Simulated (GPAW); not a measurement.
# PbO2 (Plattnerite): convergence and level of theory in optics

Settings are changed, step by step, from a base run on PbO2 (Plattnerite).

Method: DFT, PBE, plane-wave PAW (GPAW data sets), scalar-relativistic, RPA, optical limit, in GPAW 26.7.0.

## (1) Starting point

It takes space group P4_2/mnm (No. 136, tetragonal). Conventional cell: a = 4.958 Å, b = 4.958 Å, c = 3.388 Å, α = 90.00°, β = 90.00°, γ = 90.00°. Nearest to Pb lie 6 O at 2.15 to 2.17 Å. O has 3 Pb at 2.15 to 2.17 Å nearest. Farther neighbours and most contacts between anions are not listed.

Structure file:

```cif
data_structure
_symmetry_space_group_name_H-M 'P 1'
_symmetry_Int_Tables_number 1
_cell_length_a 4.9577
_cell_length_b 4.9577
_cell_length_c 3.3879
_cell_angle_alpha 90.000
_cell_angle_beta 90.000
_cell_angle_gamma 90.000
_cell_volume 83.27
loop_
_atom_site_label
_atom_site_type_symbol
_atom_site_fract_x
_atom_site_fract_y
_atom_site_fract_z
_atom_site_occupancy
Pb1 Pb 0.50000 0.50000 0.50000 1
Pb2 Pb 0.00000 0.00000 0.00000 1
O3 O 0.80720 0.19280 0.50000 1
O4 O 0.69280 0.69280 0.00000 1
O5 O 0.19280 0.80720 0.50000 1
O6 O 0.30720 0.30720 0.00000 1
```

## (2) Ground state

The self-consistent density comes first; it also tells whether there is a gap, which decides the occupations and the need for a Drude term.

This step: DFT, PBE, plane-wave PAW (GPAW data sets), scalar-relativistic, ground state (GPAW 26.7.0).

gs.py

```python
from ase import Atoms
from ase.dft.bandgap import bandgap
from gpaw import GPAW, PW, FermiDirac

atoms = Atoms(['Pb', 'Pb', 'O', 'O', 'O', 'O'],
              cell=[[4.95770000, 0.00000000, 0.00000000],
                    [0.00000000, 4.95770000, 0.00000000],
                    [0.00000000, 0.00000000, 3.38790000]],
              scaled_positions=[[0.50000000, 0.50000000, 0.50000000],
                                [0.00000000, 0.00000000, 0.00000000],
                                [0.80720000, 0.19280000, 0.50000000],
                                [0.69280000, 0.69280000, 0.00000000],
                                [0.19280000, 0.80720000, 0.50000000],
                                [0.30720000, 0.30720000, 0.00000000]],
              pbc=[True, True, True])
atoms.calc = GPAW(mode=PW(400), xc='PBE', kpts={'size': (5, 5, 7), 'gamma': True},
                  occupations=FermiDirac(0.05), maxiter=150, txt='gs.txt')
print('energy (eV)', atoms.get_potential_energy())
print('Fermi level (eV)', atoms.calc.get_fermi_level())
print('valence electrons', atoms.calc.get_number_of_electrons())
print('gap (eV)', bandgap(atoms.calc, output=None)[0])
print('direct gap (eV)', bandgap(atoms.calc, direct=True, output=None)[0])
atoms.calc.write('gs.gpw')
```

Launch:

```
OMP_NUM_THREADS=1 python gs.py
```

Numbers of over 12 decimals in the logs are rounded to 6 here.

The log of the run:

```text
__  _  _
 | _ |_)|_||  |
 |__||  | ||/\| - 26.7.0

Versions:
  Python: 3.12.14
  ASE:    3.29.0
  Numpy:  2.5.5
  Scipy:  1.18.1
  Libxc:  7.0.0

Input parameters:
  mode=PW(ecut=400.0),
  kpts=MonkhorstPack(size=(5, 5, 7), gamma=True),
  maxiter=150,
  occupations=Occupations(name='fermi-dirac', width=0.05, fixmagmom=False),
  xc=XC(name='PBE')

Diagonalizing LCAO Hamiltonian
Converting LCAO to pw mode
[...]
| band index |      eig [eV] | occ [0-2] |
|          0 |       -13.396 |     2.000 |
|        ... |               |           |
|         19 |         3.397 |     2.000 |
|         20 |         3.472 |     2.000 |
[...]
|         32 |        16.510 |     0.000 |
|         33 |        19.164 |     0.000 |

No gap
No difference between direct/indirect transitions

--- standard output ---
energy (eV) -25.841822
Fermi level (eV) 5.333412
valence electrons 52.0
gap (eV) 0.0
direct gap (eV) 0.0
[key lines of the parts left out:]
Converged in 10 steps
Free energy:     -25.842852
dipole moment: (-20.163948, -20.163948, -33.003621)  # |e|*Ang
```

Wall time 37 s (1 thread of Arm Neoverse V1, shared host); peak memory 0.18 GiB.

Read-outs, printed or worked out from the files:

* energy: -25.84 eV
* Fermi energy: 5.333 eV
* electrons: 52

There are states at the Fermi level within the smearing, so the occupations stay smeared and the carriers get a Drude term.

## (3) Bands for the response

At the fixed density, many empty bands are solved on the mesh of the response, since the spectrum sums over them.

This step: DFT, PBE, plane-wave PAW (GPAW data sets), scalar-relativistic, bands at fixed density (GPAW 26.7.0).

nscf.py

```python
from ase.dft.bandgap import bandgap
from gpaw import GPAW, FermiDirac

calc = GPAW('gs.gpw').fixed_density(kpts={'size': (8, 8, 10), 'gamma': True}, nbands=66, convergence={'bands': 60},
                                    occupations=FermiDirac(0.05), txt='nscf.txt')
print('gap (eV)', bandgap(calc, output=None)[0])
print('direct gap (eV)', bandgap(calc, direct=True, output=None)[0])
calc.write('full.gpw', mode='all')
```

Launch:

```
OMP_NUM_THREADS=1 python nscf.py
```

The log of the run:

```text
Diagonalizing LCAO Hamiltonian
Converting LCAO to pw mode
convergence criteria:
- Maximum integral of absolute [eigenst]ate change: 4e-08 eV^2 / valence electron
maximum number of iterations: 150

SCF iterations
|iter     |      energy | eigst |  dens |
|iter:   1||             | +3.08 |       |
|iter:   2||             | +1.96 |       |
|iter:   3||             | +0.94 |       |
[...]
|iter:  16||             | -6.31 |       |
|iter:  17||             | -6.95 |       |
|iter:  18||             | -7.42c|       |
SCF steps: 18
  __  _  _
 | _ |_)|_||  |
 |__||  | ||/\| - 26.7.0

Versions:
  Python: 3.12.14
  ASE:    3.29.0
  Numpy:  2.5.5
  Scipy:  1.18.1
  Libxc:  7.0.0

Input parameters:
  mode=PW(ecut=400.0),
  convergence={'bands': 60},
  gpts=array([24, 24, 16]),
  kpts=MonkhorstPack(size=(8, 8, 10), gamma=True),
  maxiter=150,
  nbands=66,
  occupations=Occupations(name='fermi-dirac', width=0.05, fixmagmom=False),
  parallel={},
  xc=XC(name='PBE')

--- standard output ---
gap (eV) 0.0
direct gap (eV) 0.0
```

Wall time 6.4 min (1 thread); peak memory 0.41 GiB.

## (4) Dielectric function, RPA

Transitions between filled and empty bands, summed over the zone, give the optical response, so mesh, band count and broadening shape it.

The induced potential is part of this response.

This step: DFT, PBE, plane-wave PAW (GPAW data sets), scalar-relativistic, RPA, optical limit (GPAW 26.7.0).

df.py

```python
from gpaw.response.df import DielectricFunction

df = DielectricFunction('full.gpw', frequencies={'type': 'nonlinear', 'domega0': 0.03, 'omega2': 8},
                        ecut=80,
                        eta=0.1,
                        nbands=60,
                        rate=0.1,
                        txt='df.txt')
for direction in ['x', 'z']:
    df.get_dielectric_function(xc='RPA', direction=direction, filename=f'df_{direction}.csv')
```

Launch:

```
OMP_NUM_THREADS=1 python df.py
```

The log of the run:

```text
Using integrator: PointIntegrator
NonLinearFrequencyDescriptor(from 0.000 to 49.845 eV, 465 points)
Nonperiodic BCs:  [False False False]
Using integrator: PointIntegrator
NonLinearFrequencyDescriptor(from 0.000 to 49.845 eV, 465 points)
Nonperiodic BCs:  [False False False]
Using integrator: PointIntegrator

Calculating chi0 body with:
    Ground state adapter containing:
    Number of spins: 1
    Number of kpoints: 640
    Number of irreducible kpoints: 126
    Number of completely occupied states: 22
    Number of partially occupied states: 27

[...]
Integral kind: spectral function wings

Calculating drude chi0 with:
    Number of frequency points:465
    Plasma frequency decay rate: 0.1 eV

    Ground state adapter containing:
    Number of spins: 1
    Number of kpoints: 640
    Number of irreducible kpoints: 126
    Number of completely occupied states: 22
    Number of partially occupied states: 27

Symmetries of q_c:
    Direct symmetries (Uq -> q): 8
    Indirect symmetries (TUq -> q): 0
In total 8 allowed symmetries.

126 groups of equivalent kpoints. 80.3125% reduction.

Integral kind: intraband
Plasma frequency:
[[0.74-0.j 0.  +0.j 0.  +0.j]
 [0.  +0.j 0.74-0.j 0.  +0.j]
 [0.  +0.j 0.  +0.j 1.61+0.j]]
```

Wall time 76 s (1 thread); peak memory 0.69 GiB.

The Im ε has structure finer than the step of the table below, so its rows give means over 0.5 eV, whole bins alone (the curve runs from 0.305 to 24.8 eV). Peaks (eV: height): E ∥ x 0.85: 4.72, 1.95: 3.25, 4.24: 6.21, 7.85: 4.76, 13.77: 2.73; E ∥ z 0.94: 3.49, 1.59: 3.97, 2.17: 4.41, 3.06: 4.42, 4.24: 5.22, 5.47: 5.61, 7.61: 9.93.

Sum at mesh points, not converged in k. Table of Im ε by photon energy; means over each step:

```csv
photon energy (eV),E ∥ x,E ∥ z
1.0,3.73,2.73
1.5,2.74,3.36
2.0,2.93,3.48
2.5,2.59,3.27
3.0,2.60,4.07
3.5,3.43,3.91
4.0,5.55,4.69
4.5,5.78,4.80
5.0,3.76,4.08
5.5,2.84,4.58
6.0,2.68,3.63
6.5,2.63,4.36
7.0,3.03,6.91
7.5,3.58,9.23
8.0,4.28,5.50
8.5,3.55,4.90
9.0,2.77,3.50
9.5,2.13,2.31
10.0,2.22,1.94
10.5,2.11,1.57
11.0,1.94,1.82
11.5,1.78,2.21
12.0,1.83,2.38
12.5,2.07,2.33
13.0,2.42,1.70
13.5,2.53,1.50
14.0,2.35,1.73
14.5,2.00,1.63
15.0,1.84,1.51
15.5,1.72,1.64
16.0,1.44,1.56
16.5,1.49,1.63
17.0,1.14,1.26
17.5,1.03,1.12
18.0,0.943,0.967
18.5,0.951,0.837
19.0,0.875,0.774
19.5,0.771,0.567
20.0,0.781,0.552
20.5,0.695,0.577
21.0,0.672,0.619
21.5,0.808,0.674
22.0,0.861,0.726
22.5,0.806,0.740
23.0,0.889,0.744
23.5,0.815,0.647
24.0,0.684,0.549
24.5,0.631,0.573
```

## (5) Carrier damping, 0.01 eV

The carriers' scattering rate is a typed number in the Drude term.

df.py, as its differences from that of step 4:

```diff
@@ -6,5 +6,5 @@
                         nbands=60,
-                        rate=0.1,
+                        rate=0.01,
                         txt='df.txt')
-for direction in ['x', 'z']:
+for direction in ['x']:
     df.get_dielectric_function(xc='RPA', direction=direction, filename=f'df_{direction}.csv')
```

Launch:

```
OMP_NUM_THREADS=1 python df.py
```

The log of the run:

```text
Using integrator: PointIntegrator
NonLinearFrequencyDescriptor(from 0.000 to 49.845 eV, 465 points)
Nonperiodic BCs:  [False False False]
Using integrator: PointIntegrator
NonLinearFrequencyDescriptor(from 0.000 to 49.845 eV, 465 points)
Nonperiodic BCs:  [False False False]
Using integrator: PointIntegrator

Calculating chi0 body with:
    Ground state adapter containing:
    Number of spins: 1
    Number of kpoints: 640
    Number of irreducible kpoints: 126
    Number of completely occupied states: 22
    Number of partially occupied states: 27

[...]
Integral kind: spectral function wings

Calculating drude chi0 with:
    Number of frequency points:465
    Plasma frequency decay rate: 0.01 eV

    Ground state adapter containing:
    Number of spins: 1
    Number of kpoints: 640
    Number of irreducible kpoints: 126
    Number of completely occupied states: 22
    Number of partially occupied states: 27

Symmetries of q_c:
    Direct symmetries (Uq -> q): 8
    Indirect symmetries (TUq -> q): 0
In total 8 allowed symmetries.

126 groups of equivalent kpoints. 80.3125% reduction.

Integral kind: intraband
Plasma frequency:
[[0.74-0.j 0.  +0.j 0.  +0.j]
 [0.  +0.j 0.74-0.j 0.  +0.j]
 [0.  +0.j 0.  +0.j 1.61+0.j]]
```

The job ended after 76 s (1 thread; peak memory 0.69 GiB).

The Im ε has structure finer than the step of the table below, so its rows give means over 1 eV, whole bins alone (the curve runs from 0.305 to 24.8 eV). Peaks (eV: height): base run 0.8: 4.72, 1.9: 3.25, 4.2: 6.21, 7.8: 4.76, 13.8: 2.73; carrier damping, 0.01 eV 0.8: 4.56, 1.9: 3.23, 4.2: 6.21, 7.8: 4.76, 13.8: 2.73.

The runs together. The Im ε by photon energy; means over each step:

```
photon energy (eV)  base run  carrier damping, 0.01 eV
                 1      3.17                      3.01
                 2      2.97                      2.95
                 3      2.57                      2.56
                 4      5.25                      5.25
                 5      3.98                      3.98
                 6      2.74                      2.74
                 7      2.93                      2.93
                 8      4.02                      4.02
                 9      2.78                      2.78
                10      2.20                      2.20
                11      1.94                      1.94
                12      1.82                      1.82
                13      2.40                      2.40
                14      2.35                      2.35
                15      1.85                      1.85
                16      1.51                      1.51
                17      1.18                      1.18
                18     0.967                     0.967
                19     0.880                     0.880
                20     0.762                     0.762
                21     0.698                     0.698
                22     0.833                     0.833
                23     0.859                     0.859
                24     0.699                     0.699
```

## (6) Broadening, 0.3 eV

Only the lines' width or shape changes, not the transitions.

df.py, as its differences from that of step 5:

```diff
@@ -4,5 +4,5 @@
                         ecut=80,
-                        eta=0.1,
+                        eta=0.3,
                         nbands=60,
-                        rate=0.01,
+                        rate=0.1,
                         txt='df.txt')
```

Launch:

```
OMP_NUM_THREADS=1 python df.py
```

The log of the run:

```text
Using integrator: PointIntegrator
NonLinearFrequencyDescriptor(from 0.000 to 49.845 eV, 465 points)
Nonperiodic BCs:  [False False False]
Using integrator: PointIntegrator
NonLinearFrequencyDescriptor(from 0.000 to 49.845 eV, 465 points)
Nonperiodic BCs:  [False False False]
Using integrator: PointIntegrator

Calculating chi0 body with:
    Ground state adapter containing:
    Number of spins: 1
    Number of kpoints: 640
    Number of irreducible kpoints: 126
    Number of completely occupied states: 22
    Number of partially occupied states: 27

[...]
Integral kind: spectral function wings

Calculating drude chi0 with:
    Number of frequency points:465
    Plasma frequency decay rate: 0.1 eV

    Ground state adapter containing:
    Number of spins: 1
    Number of kpoints: 640
    Number of irreducible kpoints: 126
    Number of completely occupied states: 22
    Number of partially occupied states: 27

Symmetries of q_c:
    Direct symmetries (Uq -> q): 8
    Indirect symmetries (TUq -> q): 0
In total 8 allowed symmetries.

126 groups of equivalent kpoints. 80.3125% reduction.

Integral kind: intraband
Plasma frequency:
[[0.74-0.j 0.  +0.j 0.  +0.j]
 [0.  +0.j 0.74-0.j 0.  +0.j]
 [0.  +0.j 0.  +0.j 1.61+0.j]]
```

Run time: 71 s. Hardware: 1 thread; peak memory 0.69 GiB.

The Im ε has structure finer than the step of the table below, so its rows give means over 0.5 eV, whole bins alone (the curve runs from 0.305 to 24.8 eV). Peaks (eV: height): base run 0.85: 4.72, 1.95: 3.25, 4.24: 6.21, 7.85: 4.76, 13.77: 2.73; broadening, 0.3 eV 4.29: 5.17, 7.85: 3.90, 13.69: 2.39.

The runs together. The Im ε by photon energy; means over each step:

| photon energy (eV) | base run | broadening, 0.3 eV |
| --- | --- | --- |
| 1.0 | 3.73 | 2.85 |
| 1.5 | 2.74 | 2.66 |
| 2.0 | 2.93 | 2.74 |
| 2.5 | 2.59 | 2.58 |
| 3.0 | 2.60 | 2.71 |
| 3.5 | 3.43 | 3.52 |
| 4.0 | 5.55 | 4.79 |
| 4.5 | 5.78 | 4.95 |
| 5.0 | 3.76 | 3.77 |
| 5.5 | 2.84 | 2.98 |
| 6.0 | 2.68 | 2.78 |
| 6.5 | 2.63 | 2.75 |
| 7.0 | 3.03 | 2.99 |
| 7.5 | 3.58 | 3.47 |
| 8.0 | 4.28 | 3.78 |
| 8.5 | 3.55 | 3.35 |
| 9.0 | 2.77 | 2.75 |
| 9.5 | 2.13 | 2.27 |
| 10.0 | 2.22 | 2.21 |
| 10.5 | 2.11 | 2.10 |
| 11.0 | 1.94 | 1.96 |
| 11.5 | 1.78 | 1.86 |
| 12.0 | 1.83 | 1.88 |
| 12.5 | 2.07 | 2.06 |
| 13.0 | 2.42 | 2.30 |
| 13.5 | 2.53 | 2.38 |
| 14.0 | 2.35 | 2.24 |
| 14.5 | 2.00 | 1.98 |
| 15.0 | 1.84 | 1.82 |
| 15.5 | 1.72 | 1.68 |
| 16.0 | 1.44 | 1.49 |
| 16.5 | 1.49 | 1.41 |
| 17.0 | 1.14 | 1.19 |
| 17.5 | 1.03 | 1.06 |
| 18.0 | 0.943 | 0.982 |
| 18.5 | 0.951 | 0.946 |
| 19.0 | 0.875 | 0.886 |
| 19.5 | 0.771 | 0.810 |
| 20.0 | 0.781 | 0.784 |
| 20.5 | 0.695 | 0.729 |
| 21.0 | 0.672 | 0.721 |
| 21.5 | 0.808 | 0.798 |
| 22.0 | 0.861 | 0.831 |
| 22.5 | 0.806 | 0.820 |
| 23.0 | 0.889 | 0.843 |
| 23.5 | 0.815 | 0.791 |
| 24.0 | 0.684 | 0.702 |
| 24.5 | 0.631 | 0.656 |

## (7) ALDA kernel

The adiabatic LDA kernel adds short-range exchange and correlation to the response; in crystals it binds no excitons.

This step: DFT, PBE, plane-wave PAW (GPAW data sets), scalar-relativistic, linear-response TDDFT with the ALDA kernel, optical limit (GPAW 26.7.0).

df.py

```python
from gpaw.response.df import DielectricFunction

df = DielectricFunction('full.gpw', frequencies={'type': 'nonlinear', 'domega0': 0.03, 'omega2': 8},
                        ecut=80,
                        eta=0.1,
                        nbands=60,
                        rate=0.1,
                        txt='df.txt')
for direction in ['x']:
    df.get_dielectric_function(xc='ALDA', direction=direction, filename=f'df_{direction}.csv')
```

Launch:

```
OMP_NUM_THREADS=1 python df.py
```

The log of the run:

```text
Using integrator: PointIntegrator
NonLinearFrequencyDescriptor(from 0.000 to 49.845 eV, 465 points)
Nonperiodic BCs:  [False False False]
Using integrator: PointIntegrator
NonLinearFrequencyDescriptor(from 0.000 to 49.845 eV, 465 points)
Nonperiodic BCs:  [False False False]
Using integrator: PointIntegrator

Calculating chi0 body with:
    Ground state adapter containing:
    Number of spins: 1
    Number of kpoints: 640
    Number of irreducible kpoints: 126
    Number of completely occupied states: 22
    Number of partially occupied states: 27

[...]
Integral kind: spectral function wings

Calculating drude chi0 with:
    Number of frequency points:465
    Plasma frequency decay rate: 0.1 eV

    Ground state adapter containing:
    Number of spins: 1
    Number of kpoints: 640
    Number of irreducible kpoints: 126
    Number of completely occupied states: 22
    Number of partially occupied states: 27

Symmetries of q_c:
    Direct symmetries (Uq -> q): 8
    Indirect symmetries (TUq -> q): 0
In total 8 allowed symmetries.

126 groups of equivalent kpoints. 80.3125% reduction.

Integral kind: intraband
Plasma frequency:
[[0.74-0.j 0.  +0.j 0.  +0.j]
 [0.  +0.j 0.74-0.j 0.  +0.j]
 [0.  +0.j 0.  +0.j 1.61+0.j]]
```

Elapsed: 79 s, on 1 thread; peak memory 1.8 GiB.

The Im ε has structure finer than the step of the table below, so its rows give means over 1 eV, whole bins alone (the curve runs from 0.305 to 24.8 eV). Peaks (eV: height): base run 0.8: 4.72, 1.9: 3.25, 4.2: 6.21, 7.8: 4.76, 13.8: 2.73; ALDA kernel 0.8: 4.84, 1.9: 3.29, 4.2: 6.32, 7.8: 4.86, 13.8: 2.79.

The runs together. The Im ε by photon energy; means over each step:

```csv
photon energy (eV),base run,ALDA kernel
1,3.17,3.24
2,2.97,3.03
3,2.57,2.65
4,5.25,5.40
5,3.98,4.10
6,2.74,2.88
7,2.93,3.12
8,4.02,4.12
9,2.78,2.75
10,2.20,2.18
11,1.94,1.96
12,1.82,1.89
13,2.40,2.53
14,2.35,2.40
15,1.85,1.94
16,1.51,1.57
17,1.18,1.21
18,0.967,0.999
19,0.880,0.910
20,0.762,0.783
21,0.698,0.726
22,0.833,0.878
23,0.859,0.880
24,0.699,0.690
```

## (8) Outcome

In words: The carriers' damping of 0.1 eV is typed, not computed; it shapes the response at the lowest energies. Spin-orbit coupling is left out although heavy atoms are present. The curves end at 25 eV, about where the summed bands run out. In this version of GPAW the matrix elements of the optical limit are incomplete, which can lower ε − 1 by up to a tenth where first-row anions or d states rule, and shift it by more in d metals. GPAW's carrier term has the form −ωp²/(ω + i·rate)², which damps like twice the rate and fails at low energy, so the curves leave the lowest energies out. In the base run the sum runs over mesh points 0.19 Å⁻¹ apart with no interpolation, so peaks are partly noise of the mesh, and the Drude plasma energy, a sum over the Fermi surface, isn't converged.

[Machine, clock and banner lines and Python warnings are left out of the logs.]

[Logs are printed without paths, hosts, clocks, repeated set-up lines and the standing remarks that a program may print on its own settings, such as how far it seeks lower states.]

[Hosts, paths, dates, database ids (printed as entryN), source tags and the programs' standing remarks are cut or masked in the printed files.]
